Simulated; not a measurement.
# Predicting a coupling of FeHO2 from a short series in U

How does one exchange coupling of FeHO2 follow the Hubbard U? One row of the series is withheld as a test of the fit.

Method: PBEsol with U = 4.5 eV on Fe d; plane-wave spin-polarised DFT, collinear, default PAW files, exchange couplings from one run's states.

In doubt: warnings of the run leave room for a lower electronic state (in some of the runs), so energies may not be the lowest and differences between runs may mislead.

### 1. Starting point

It takes space group Pnma (No. 62, orthorhombic). The conventional cell has a = 9.951 Å, b = 3.018 Å, c = 4.598 Å, α = 90.00°, β = 90.00°, γ = 90.00°. Nearest to Fe lie 6 O at 1.93 to 2.11 Å. H has 1 O at 0.88 Å nearest. Nearest to O lie 1 H at 1.90 Å and 3 Fe at 1.93 to 1.96 Å. Nearest to O lie 1 H at 0.88 Å and 3 Fe at 2.10 to 2.11 Å. Farther neighbours and most contacts between anions are not listed.

Structure file:

```cif
data_structure
_symmetry_space_group_name_H-M 'Pnma'
_symmetry_Int_Tables_number 62
_cell_length_a 9.9510
_cell_length_b 3.0178
_cell_length_c 4.5979
_cell_angle_alpha 90.000
_cell_angle_beta 90.000
_cell_angle_gamma 90.000
_cell_volume 138.08
loop_
_atom_site_label
_atom_site_type_symbol
_atom_site_symmetry_multiplicity
_atom_site_Wyckoff_symbol
_atom_site_fract_x
_atom_site_fract_y
_atom_site_fract_z
_atom_site_occupancy
Fe1 Fe 4 c 0.85366 0.25000 0.04893 1
H1 H 4 c 0.08200 0.25000 0.37900 1
O1 O 4 c 0.19914 0.25000 0.70570 1
O2 O 4 c 0.05298 0.25000 0.19870 1
```

### 2. The reference run

File input.yaml:

```yaml
crystal:
  lattice:
    - [9.951, 0.0, 0.0]
    - [0.0, 3.0178, 0.0]
    - [0.0, 0.0, 4.5979]
  atoms:
    - { symbol: Fe, position: [0.853657, 0.25, 0.04893], spin: 3.8 }
    - { symbol: Fe, position: [0.146343, 0.75, 0.95107], spin: 3.8 }
    - { symbol: Fe, position: [0.646343, 0.75, 0.54893], spin: -3.8 }
    - { symbol: Fe, position: [0.353657, 0.25, 0.45107], spin: -3.8 }
    - { symbol: H, position: [0.082, 0.25, 0.379] }
    - { symbol: H, position: [0.918, 0.75, 0.621] }
    - { symbol: H, position: [0.418, 0.75, 0.879] }
    - { symbol: H, position: [0.582, 0.25, 0.121] }
    - { symbol: O, position: [0.19914, 0.25, 0.7057] }
    - { symbol: O, position: [0.80086, 0.75, 0.2943] }
    - { symbol: O, position: [0.30086, 0.75, 0.2057] }
    - { symbol: O, position: [0.69914, 0.25, 0.7943] }
    - { symbol: O, position: [0.05298, 0.25, 0.1987] }
    - { symbol: O, position: [0.94702, 0.75, 0.8013] }
    - { symbol: O, position: [0.44702, 0.75, 0.6987] }
    - { symbol: O, position: [0.55298, 0.25, 0.3013] }
magnetization:
  spin_polarized: true
kpoints:
  mp_grid: { grid: [4, 8, 6] }
  band_path:
    path:
      - [0.0, 0.0, 0.0]
      - [0.5, 0.0, 0.0]
      - [0.5, 0.5, 0.0]
      - [0.0, 0.0, 0.0]
      - [0.0, 0.0, 0.5]
      - [0.5, 0.5, 0.5]
      - [0.0, 0.5, 0.0]
    npoints: 11
hamiltonian:
  xc: pbesol
  hubbard:
    sites: [{ species: Fe, l: d, u_eff: 4.5, starting_ns: occupation_matrices }]
scf:
  occupations: { method: fermi_dirac, width: 0.05 }
  lower_state_search: "off"
output:
  write_bands: true
  eigenstates:
    nscf_kmesh: { grid: [4, 8, 6] }
    top_band: c87
    exchange_couplings: { magnetic: [{ species: Fe }] }
checkpoint:
  read: ground.run
```

On the command line:

```bash
$ dft run input.yaml --threads 32 --pin off --max-ram 92160MiB --backend cuda --events-out ev --progress --plain --runs-dir out --max-vram 78GiB
```

Numbers of over 12 decimals in the logs are rounded to 6 here.

What it wrote:

```text
Warning: checkpoint.read: this deck types DFT+U occupations (hamiltonian.hubbard.sites[].starting_ns) that are not shown to be those of the saved run. The run lays them and its moments on the saved charge alone, without the saved matrices and orbitals. Where it can, it adopts starting moments for atoms that the deck gives none. It can end on another state than the saved one. A deck that types no starting_ns takes the saved state as far as its other differences allow
[...]
site 1 (l=d) ↑: largest change of an orbital's occupation 0.0000; electrons 4.9706 specified, 4.9706 found; spectral distance 0.0000
--- Band table (eV; the first three rows and the last of 140) ---
  k-point 0 ↑: bands = [... 54 lower, 7.2638, 7.4655, 8.0527, 8.0579, 10.1823, 10.2429, 10.5725, 10.6540]
  k-point 1 ↑: bands = [... 54 lower, 7.2801, 7.6661, 7.9949, 8.0402, 10.1980, 10.2701, 10.5714, 10.6413]
  k-point 2 ↑: bands = [... 54 lower, 7.3435, 7.8298, 7.8669, 8.0063, 10.2410, 10.3235, 10.5736, 10.6129]
  k-point 69 ↓: bands = [... 54 lower, 6.8299, 6.8299, 7.5811, 7.5811, 10.4494, 10.4494, 10.5916, 10.5916]
Occupation matrices written to <dir>
[key lines of the parts left out:]
SCF converged after 18 iterations
```

It took 27 s on 1 × NVIDIA GB200 with 32 threads of Arm Neoverse V2, shared host; peak memory 3.7 GiB; 4.8 min of CPU time.

The state is antiferromagnetic, the couplings are taken by the formula for constrained moments, and E = −Σ J_ij e_i·e_j over ordered pairs of unit vectors. The series follows the Fe–Fe pairs at 3.44 Å that are the strongest in this run. The other runs read the same saved state with another U_eff and converge it again.

### 3. The series

| U (eV) | J (meV) | mean-field temperature (K) | largest moment (μB) | cheapest rotation on the mesh | gap |
| --- | --- | --- | --- | --- | --- |
| 0 | -42.57 | 1080 | 3.42 | negative | open |
| 2.7 | ? | ? | ? | ? | ? |
| 4.5 | -22.57 | 640 | 3.84 | negative | open |
| 6.3 | -17.91 | 520 | 3.91 | negative | open |

The cheapest rotation is the lowest energy of a small turn of the moments; a negative one marks a state that is not the lowest by its couplings. Wanted: J at U = 2.7 eV.

### 4. The fit

As a first guess: antiferromagnetic exchange by virtual hops, direct or through an anion, goes as t²/(U + Δ) in its simplest form, with a hopping t and an offset Δ that U does not change. Then 1/|J| is a straight line in U: 1/|J| = a + b U.

| x = U | y = 1/\|J\| | x − x̄ | y − ȳ | fit |
| --- | --- | --- | --- | --- |
| 0 | 0.02349 | -3.6 | -0.0177 | 0.02308 |
| 4.5 | 0.04431 | 0.900 | 0.00310 | 0.04574 |
| 6.3 | 0.05583 | 2.70 | 0.0146 | 0.05481 |

With x̄ = 3.6 and ȳ = 0.04121, least squares gives b = Σ(x − x̄)(y − ȳ)/Σ(x − x̄)² = 0.005036 and a = ȳ − b x̄ = 0.02308. At x = 2.7 the line gives y = 0.03668, so J = -27.3 meV.

### 5. Results

| Property | Result |
| --- | --- |
| J predicted by the fit | -27.3 meV |
| J of the withheld run | -28.9 meV |
| mean-field temperature of the withheld run | 795 K |
| largest moment of the withheld run | 3.75 μB |
| its cheapest rotation and gap | negative, open |

In words: The fit predicts -27.3 meV, and the withheld run gave -28.9 meV: a miss of 5.7 %. The line holds the rows used within 4 % of J. No offset Δ is read from this fit. In 4 of the 4 runs the program gave no Tyablikov temperature (state not lowest). In every row the state is not the lowest by its own couplings, so another order may lie lower. Where the cheapest rotation is negative the state is not the lowest by its own couplings, or nearly so, and the mean-field temperature can be that of another order; the fit is made on J alone.

Caveats: Temperatures are mean-field values for classical spins, which lie above the model's own transition. Against total energies, these couplings put the other orders at 81 meV («antiferro q=(0,0,1/2) +−+−−+−+», self-consistent 84), 90 meV («antiferro q=(1/2,0,0) +−−++−+−», self-consistent 98), 172 meV («antiferro q=(1/2,0,0) +−+−+−+−», self-consistent 182) and 181 meV («ferro ++++», self-consistent 196) a magnetic atom above «antiferro ++−−» (free energies at a smearing of 0.05 eV; pairs out to 7.6 Å, the last 1 Å of which moves the sums by up to 0.17 meV; q in fractions of the reciprocal vectors of the smallest cell). The cell is a database entry; whether it is the phase that this substance takes at low temperature was not checked, so the results belong to this structure alone. The program's own search for lower states was off in the run that this rests on.

[Logs and program files are shortened in this print: banners, set-up blocks, solver, clock and traceback lines can be left out without a mark of their own.]

[Logs are printed without paths, hosts, clocks, repeated set-up lines and the standing remarks that a program may print on its own settings, such as how far it seeks lower states.]

[Hosts, paths, dates, database ids (printed as entryN), source tags and the programs' standing remarks are cut or masked in the printed files.]

[Where a cell is said to come from a database of computed structures, the database is the Materials Project.]
